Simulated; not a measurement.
# Cost against accuracy in the optics of NiS2 (model structure)

How far do the settings move the optical read-outs of NiS2 (model structure)? The cell was made here by substitution or stacking, whether or not such a phase is known.

Main program and level: unnamed code; DFT, PBE+U, plane-wave PAW, default files, scalar-relativistic, independent-particle optical response without local fields.

In doubt: masses and optical values from hybrid runs of this build are listed as unsure, which bears on optical spectra.

### 1. Starting point

The cell holds 3 atoms: 1 Ni and 2 S. Cell: a = 3.586 Å, b = 3.586 Å, c = 29.128 Å, α = 90.0°, β = 90.0°, γ = 60.0°. All O replaced by S in a single layer of NiO2. Vacuum lies along c. The height across the vacuum is the one that the program set for its solve, not the one typed.

### 2. Relaxation

The structure was built or cut out here, so it is relaxed before any spectrum is computed.

This step: DFT, PBE+U, plane-wave PAW, default files, scalar-relativistic, relaxation.

input.yaml reads:

```yaml
crystal:
  lattice:
    - [3.58646087, 0.0, 0.0]
    - [1.79391226, 3.10557247, 0.0]
    - [0.0, 0.0, 18.09069125]
  atoms:
    - { symbol: Ni, position: [0.3381561, 0.3381561, 0.5], spin: 1.0 }
    - { symbol: S, position: [0.0, 0.0, 0.57362897] }
    - { symbol: S, position: [0.6763122, 0.6763122, 0.42637103] }
  periodic: [true, true, false]
magnetization:
  spin_polarized: true
kpoints:
  mp_grid: { grid: [9, 9, 1] }
scf:
  occupations: { method: fermi_dirac, width: 0.05 }
hamiltonian:
  xc: pbe
  pseudopotentials: { kind: paw }
  hubbard: [{ species: Ni, l: d, u_eff: 6.2 }]
output:
  forces: true
  stress: true
relax:
  f_tol: 0.02
  max_steps: 50
  cell: {}
```

The run is started by

```
$ dft run input.yaml --threads 4 --pin off --max-ram 8192MiB --backend cpu --events-out ev --progress --plain --runs-dir out
```

Numbers of over 12 decimals in the logs are rounded to 6 here.

Log:

```text
[...]
cell:  # Å, volume = 282.0049 Å³
    - [3.343526, -0.000408281, 0]
    - [1.672045, 2.895415, 0]
    - [0, 0, 29.127996]
  atoms:
    - { symbol: Ni, position: [0.338156, 0.338156, 0.310538] }
    - { symbol: S, position: [0.00495242, 0.00495242, 0.351019] }
    - { symbol: S, position: [0.671360, 0.671360, 0.270057] }
[key lines of the parts left out:]
SCF converged after 8 iterations
Magnetization: 0.0000 μB (15.0000 up, 15.0000 down)
Free energy (F): -7641.544037 eV
Fermi energy:    -5.545827 eV
P = ½ c Tr σ = 0.0344 N/m
```

Wall time 37 s (4 threads of AMD EPYC 9R45, shared host); peak memory 1.2 GiB.

With the open boundary the program solves in a cell lengthened to 29.1 Å along the normal; volumes below are of that cell.

Step by step:

```tsv
step	energy less that of the first step (eV)	largest force component (eV/Å)	volume (Å³)
1	0.0000	1.2144	324.43
2	-0.3134	0.5614	317.25
3	-0.4404	0.4672	295.39
4	-0.4897	0.1912	282.23
5	-0.4887	0.2011	283.96
6	-0.4933	0.0051	282.73
7	-0.4933	0.0057	282.00
8*	-0.4921	0.0057	282.00
8*	-0.4921	0.0057	282.00
```

Relaxation steps marked * repeat the geometry before them on a plane-wave basis chosen anew for their cell, so energy and pressure can jump there. Relaxation step 5 was tried and not accepted.

Forces are held to the 4 operations that the run works with; a distortion that breaks them can't arise in this run.

```tsv
cell as run	before	after	change
a (Å)	3.586	3.344	-6.8 %
b (Å)	3.586	3.344	-6.8 %
γ (°)	59.99	60.00	+0.0 %
```

The atoms that moved most (Å, along periodic axes as changes of fractional coordinates times the final cell, across vacuum about the mean position):

```tsv
atom	dx	dy	dz	length
S2	0.025	0.014	-0.153	0.156
S3	-0.025	-0.014	0.153	0.156
```

The relaxed structure:

```
Ni S
1.0
     3.34353   -0.00041    0.00000
     1.67204    2.89542    0.00000
     0.00000    0.00000   29.12800
Ni S
1 2
Direct
  0.33816 0.33816 0.31054
  0.00495 0.00495 0.35102
  0.67136 0.67136 0.27006
```

The relaxation ends with a largest force component of 0.0057 eV/Å. No moment survives the cycle: this start ends non-magnetic.

### 3. Spectrum

The spectrum is a sum over vertical transitions between filled and empty bands at the fixed density, so many empty bands are needed.

This step: DFT, PBE+U, plane-wave PAW, default files, scalar-relativistic, independent-particle optical response without local fields.

input.yaml, the sections that differ from step 2:

```yaml
crystal:
  lattice:
    - [3.3435255554, -0.000408281, 0.0]
    - [1.6720448812, 2.8954152071, 0.0]
    - [0.0, 0.0, 17.36]
  atoms:
    - { symbol: Ni, position: [0.3381561, 0.3381561, 0.5] }
    - { symbol: S, position: [0.0049524229, 0.0049524229, 0.56792177] }
    - { symbol: S, position: [0.6713597771, 0.6713597771, 0.43207823] }
scf:
  occupations: { method: gaussian, width: 0.02 }
output:
  optics:
    e_range: [0, 12]
    de: 0.05
    sigma: 0.1
    nscf_kmesh: { grid: [16, 16, 1] }
    bands: { spectra_wanted_up_to: 12 }
# kpoints, hamiltonian: as in step 2
# magnetization: removed
# relax: removed
```

Log:

```text
[...]
Crystal: 3 atoms, lattice volume = 168.072 Å³
Basis set: ecut = 420 eV, 3347 PW (Γ)
Bands: 19, of which v1, the nominal top of the filled ones, is band 15 counted from 1 (14 counted from 0)
[...]
k-points: 25 of 81
[...]
SCF 1 converged in 14 iterations: F = -7641.543916 eV  dr2 = 3.92e-12
[...]
SCF converged after 14 iterations
Free energy (F): -7641.543916 eV
[...]
Fermi energy:    -1.270584 eV
[...]
(head of the table of spectra)
# eps_inf(xx yy zz) = 10.844505 10.854666 3.776371
# eps_inf_bands = all
# eps_inf_summed_bands(xx yy zz) = 10.812254 10.822408 3.741596
# eps_inf_completed(xx yy zz) = 10.844505 10.854666 3.776371
# k_sum = mesh_cells
# eps2_relative_error = 0.0015
# eps_inf_relative_error = 0.0038
# f_sum_n_eff(xx yy zz) = 13.867081 13.865962 13.597134 of n_electrons = 30.000000
# f_sum_n_eff_momentum_only(xx yy zz) = 14.938813 14.937968 14.785997
# n_bands = 40
# n_bands_set_by = photon_energy
# valid_up_to_ev = 16.915354
# evaluated_top_ev = 123.450000
# all_electron_strengths = true
# band_completion = completed
# lanczos_steps = 9
# wanted_up_to_ev = 12.000000
# change_inside_cells = 0.0010 (estimated)
```

The job ended after 11 s (4 threads; peak memory 1.3 GiB; 42 s of CPU time).

This step gave:

```
static polarisability along x                         : 13.60 Å
onset (0.5 % absorbance, or the direct gap if higher) : 0.9123 eV
strongest absorbance peak                             : 1.333 eV
peak absorbance                                       : 17.86 %
least direct gap on the mesh                          : 0.9123 eV
bands summed                                          : 40
spectra valid up to                                   : 16.92 eV
program's estimate of the k-sum error in Im epsilon   : 0.15 %
electrons in the f-sum                                : 13.87
```

The absorbance of the free sheet, E ∥ x or y has structure finer than the step of the table below, so its rows give means over 0.25 eV, whole bins alone (the curve runs from 0 to 12 eV). Peaks (eV: height): 1.350: 17.8, 2.750: 10.8, 5.200: 5.92, 7.650: 12.8, 8.350: 11.8.

Table of absorbance of the free sheet, E ∥ x or y by photon energy; means over each step:

```tsv
photon energy (eV)	absorbance of the free sheet, E ∥ x or y (%)
0.50	0.00153
0.75	1.84
1.00	9.35
1.25	15.9
1.50	15.1
1.75	12.4
2.00	10.3
2.25	8.59
2.50	8.69
2.75	10.4
3.00	9.96
3.25	7.13
3.50	7.83
3.75	4.86
4.00	2.40
4.25	3.91
4.50	2.92
4.75	4.61
5.00	4.61
5.25	5.64
5.50	5.35
5.75	4.52
6.00	4.47
6.25	2.47
6.50	2.48
6.75	1.73
7.00	2.24
7.25	4.88
7.50	9.30
7.75	11.2
8.00	8.24
8.25	10.7
8.50	10.8
8.75	10.3
9.00	9.99
9.25	9.67
9.50	9.84
9.75	9.44
10.00	9.73
10.25	9.24
10.50	8.07
10.75	7.79
11.00	9.46
11.25	11.5
11.50	13.2
11.75	12.0
```

### 4. Hybrid HSE06

With a share of exact exchange the empty bands move up; the electron-hole attraction is still left out at this level.

This step: DFT, HSE06+U, plane-wave PAW, default files, scalar-relativistic, independent-particle optical response without local fields.

Edit input.yaml of step 3 so:

```diff
@@ -10,7 +10,8 @@
 kpoints:
-  mp_grid: { grid: [9, 9, 1] }
+  mp_grid: { grid: [5, 5, 1] }
 scf:
   occupations: { method: gaussian, width: 0.02 }
+  n_extra_bands: 16
 hamiltonian:
-  xc: pbe
+  xc: hse06
   pseudopotentials: { kind: paw }
@@ -21,4 +22,4 @@
     de: 0.05
-    sigma: 0.1
-    nscf_kmesh: { grid: [16, 16, 1] }
-    bands: { spectra_wanted_up_to: 12 }
+    sigma: 0.15
+    nscf_kmesh: { grid: [8, 8, 1] }
+    bands: scf
```

Log:

```text
[...]
Crystal: 3 atoms, lattice volume = 168.072 Å³
Basis set: ecut = 420 eV, 3347 PW (Γ)
Bands: 31, of which v1, the nominal top of the filled ones, is band 15 counted from 1 (14 counted from 0)
[...]
k-points: 9 of 25
[...]
SCF 1 converged in 15 iterations: F = -7641.476905 eV  dr2 = 3.91e-12
[...]
SCF 4 converged in 5 iterations: F = -7640.501475 eV  dr2 = 4.33e-12
[...]
Free energy (F): -7640.501475 eV
[...]
Fermi energy:    -1.422497 eV
[...]
(head of the table of spectra)
# eps_inf(xx yy zz) = 6.295336 6.298713 3.036193
# eps_inf_bands = summed_by_request
# eps_inf_summed_bands(xx yy zz) = 6.295336 6.298713 3.036193
# k_sum = mesh_points (a hybrid's exchange is known at the k-points alone)
# f_sum_n_eff(xx yy zz) = 14.318892 14.323308 13.542621 of n_electrons = 30.000000
# f_sum_n_eff_momentum_only(xx yy zz) = 11.400031 11.407851 11.079611
# n_bands = 31
# valid_up_to_ev = 10.628683
# evaluated_top_ev = 125.750000
# all_electron_strengths = true
```

Run time: 4.4 min. Hardware: 4 threads; peak memory 1.9 GiB; 16 min of CPU time.

This step gave:

```
static polarisability along x : 7.315 Å
least direct gap on the mesh  : 1.655 eV
bands summed                  : 31
spectra valid up to           : 10.63 eV
electrons in the f-sum        : 14.32
```

The sum runs over mesh points 0.27 Å⁻¹ apart with no interpolation, so peaks are partly noise of the mesh and static values carry its error.

The runs together. The absorbance of the free sheet by photon energy; read off at these points:

```tsv
photon energy (eV)	base run (%)	hybrid HSE06 (%)
0.500	0	0
0.750	0.829	0
1.000	9.52	0
1.250	16.7	0.00393
1.350	17.8	0.101
1.500	15.2	2.46
1.750	12.5	11.6
2.000	10.1	15.5
2.250	8.49	22.0
2.300	8.24	22.9
2.500	8.48	8.52
2.750	10.8	13.1
3.000	10.5	7.81
3.250	6.61	2.64
3.500	7.91	13.7
3.750	4.72	16.6
3.800	3.18	17.3
4.000	2.10	7.58
4.250	4.30	8.82
4.500	2.62	5.57
4.750	4.87	5.99
5.000	4.11	5.69
5.250	5.70	2.16
5.500	5.63	5.46
5.750	4.04	1.04
6.000	4.43	3.22
6.250	2.20	5.64
6.500	2.60	8.31
6.750	1.64	6.03
7.000	2.13	4.28
7.250	4.92	2.33
7.500	9.15	0.933
7.650	12.8	1.37
7.750	11.5	1.37
8.000	7.90	2.37
8.250	11.1	7.05
8.350	11.8	5.57
8.500	10.6	7.13
8.750	10.4	13.5
9.000	10.0	9.62
9.250	9.64	4.87
9.500	9.95	3.86
9.750	9.31	11.7
10.000	9.83	14.8
10.250	9.29	11.8
10.500	7.87	13.6
10.750	7.52	-
11.000	9.61	-
11.250	11.5	-
11.500	13.9	-
11.750	11.8	-
12.000	14.0	-
```

The static polarisability goes from 13.6 to 7.32 Å and the least direct gap goes from 0.912 to 1.66 eV, at 24 times the base run's time. The lines are 0.15 eV wide here and 0.1 eV there, which moves peaks by itself. Part of this change is the error of a sum at mesh points without interpolation, not the method.

### 5. Open boundary along the normal

Images of the sheet along the normal can still act on each other, so their distance or their coupling is changed.

This step: DFT, PBE+U, plane-wave PAW, default files, scalar-relativistic, independent-particle optical response without local fields.

Edit input.yaml of step 4 so:

```diff
@@ -9,9 +9,9 @@
     - { symbol: S, position: [0.6713597771, 0.6713597771, 0.43207823] }
+  periodic: [true, true, false]
 kpoints:
-  mp_grid: { grid: [5, 5, 1] }
+  mp_grid: { grid: [9, 9, 1] }
 scf:
   occupations: { method: gaussian, width: 0.02 }
-  n_extra_bands: 16
 hamiltonian:
-  xc: hse06
+  xc: pbe
   pseudopotentials: { kind: paw }
@@ -22,4 +22,4 @@
     de: 0.05
-    sigma: 0.15
-    nscf_kmesh: { grid: [8, 8, 1] }
-    bands: scf
+    sigma: 0.1
+    nscf_kmesh: { grid: [16, 16, 1] }
+    bands: { spectra_wanted_up_to: 12 }
```

Log:

```text
[...]
Crystal: 3 atoms, lattice volume = 276.085 Å³
Basis set: ecut = 420 eV, 5447 PW (Γ)
Bands: 19, of which v1, the nominal top of the filled ones, is band 15 counted from 1 (14 counted from 0)
[...]
k-points: 25 of 81
[...]
SCF 1 converged in 15 iterations: F = -7641.544005 eV  dr2 = 4.77e-12
[...]
SCF converged after 15 iterations
Free energy (F): -7641.544005 eV
[...]
Fermi energy:    -5.508370 eV
[...]
(head of the table of spectra)
# eps_inf(xx yy zz) = 6.993118 6.999311 2.690171
# eps_inf_bands = all
# eps_inf_summed_bands(xx yy zz) = 6.973893 6.980082 2.669406
# eps_inf_completed(xx yy zz) = 6.993118 6.999311 2.690171
# k_sum = mesh_cells
# eps2_relative_error = 0.0016
# eps_inf_relative_error = 0.0039
# f_sum_n_eff(xx yy zz) = 13.902181 13.900760 13.641725 of n_electrons = 30.000000
# f_sum_n_eff_momentum_only(xx yy zz) = 14.980740 14.978927 14.852658
# n_bands = 47
# n_bands_set_by = photon_energy
# valid_up_to_ev = 17.288268
# evaluated_top_ev = 124.350000
# all_electron_strengths = true
# band_completion = completed
# lanczos_steps = 8
# wanted_up_to_ev = 12.000000
# change_inside_cells = 0.0010 (estimated)
```

Wall time 17 s (4 threads); peak memory 1.8 GiB.

Numbers from this step:

| Item | Value |
| --- | --- |
| static polarisability along x | 13.60 Å |
| least direct gap on the mesh | 0.9123 eV |
| bands summed | 47 |
| spectra valid up to | 17.29 eV |
| program's estimate of the k-sum error in Im epsilon | 0.16 % |
| electrons in the f-sum | 13.90 |

The absorbance of the free sheet has structure finer than the step of the table below, so its rows give means over 0.25 eV, whole bins alone (the curve runs from 0 to 12 eV). Peaks (eV: height): base run 1.350: 17.8, 2.750: 10.8, 5.200: 5.92, 7.650: 12.8, 8.350: 11.8; open boundary along the normal 1.350: 17.8, 2.750: 10.8, 5.200: 5.91, 7.650: 13.5, 8.400: 10.9, 11.500: 13.7.

The runs together. The absorbance of the free sheet by photon energy; means over each step:

```tsv
photon energy (eV)	base run (%)	open boundary along the normal (%)
0.50	0.00153	0.00153
0.75	1.84	1.84
1.00	9.35	9.35
1.25	15.9	15.9
1.50	15.1	15.1
1.75	12.4	12.4
2.00	10.3	10.3
2.25	8.59	8.59
2.50	8.69	8.69
2.75	10.4	10.4
3.00	9.96	9.96
3.25	7.13	7.13
3.50	7.83	7.83
3.75	4.86	4.86
4.00	2.40	2.40
4.25	3.91	3.91
4.50	2.92	2.92
4.75	4.61	4.61
5.00	4.61	4.59
5.25	5.64	5.65
5.50	5.35	5.38
5.75	4.52	4.54
6.00	4.47	4.50
6.25	2.47	2.46
6.50	2.48	2.33
6.75	1.73	1.62
7.00	2.24	2.18
7.25	4.88	4.87
7.50	9.30	9.61
7.75	11.2	11.8
8.00	8.24	8.47
8.25	10.7	9.39
8.50	10.8	10.6
8.75	10.3	10.3
9.00	9.99	10.1
9.25	9.67	9.91
9.50	9.84	10.1
9.75	9.44	9.56
10.00	9.73	10.1
10.25	9.24	9.14
10.50	8.07	8.16
10.75	7.79	7.20
11.00	9.46	9.24
11.25	11.5	11.9
11.50	13.2	13.1
11.75	12.0	11.9
```

The static polarisability stays at 13.6 Å, the least direct gap stays at 0.912 eV, the onset stays at 0.912 eV and the strongest peak stays at 1.33 eV, at 1.5 times the base run's time.

### 6. The ladder

Times are for 4 threads of AMD EPYC 9R45, shared host. The series side by side:

```tsv
no.	run	static polarisability along x (Å)	least direct gap on the mesh (eV)	time	memory (GiB)
1	spectrum	13.60	0.9123	11 s	1.3
2	hybrid HSE06 (k not converged)	7.315	1.655	4.4 min	1.9
3	open boundary along the normal	13.60	0.9123	17 s	1.8
```

### 7. Outcome

| Item | Value |
| --- | --- |
| static polarisability along x | 13.6 Å |
| onset (0.5 % absorbance, or the direct gap if higher) | 0.912 eV |
| strongest absorbance peak | 1.33 eV |
| peak absorbance | 17.9 % |

In words: The static polarisability moves most in “hybrid HSE06” (-46 %, partly through the sum over k). It changes by under 1 % in “open boundary along the normal”. Lines 0.1 eV wide carry a tail of absorption under the direct gap, past the threshold already at 0.72 eV. Across the runs of step 6 the static polarisability along x runs from 7.32 Å (hybrid HSE06 (k not converged)) to 13.6 Å (open boundary along the normal), while the wall time spans a factor of 24. Excitons and phonon-assisted transitions are missing, and so are local fields. In the base run ε includes the program's bounded estimate of what the bands above those summed add. The run has no spin polarisation. A start with parallel moments lost them; other magnetic orders weren't tried. In the base run the cell is 17.4 Å high, and the in-plane polarisability is (ε − 1) times that height over 4π; a run in another cell uses its own height.

[Logs are printed without paths, hosts, clocks, repeated set-up lines and the standing remarks that a program may print on its own settings, such as how far it seeks lower states.]

[Hosts, paths, dates, database ids (printed as entryN), source tags and the programs' standing remarks are cut or masked in the printed files.]
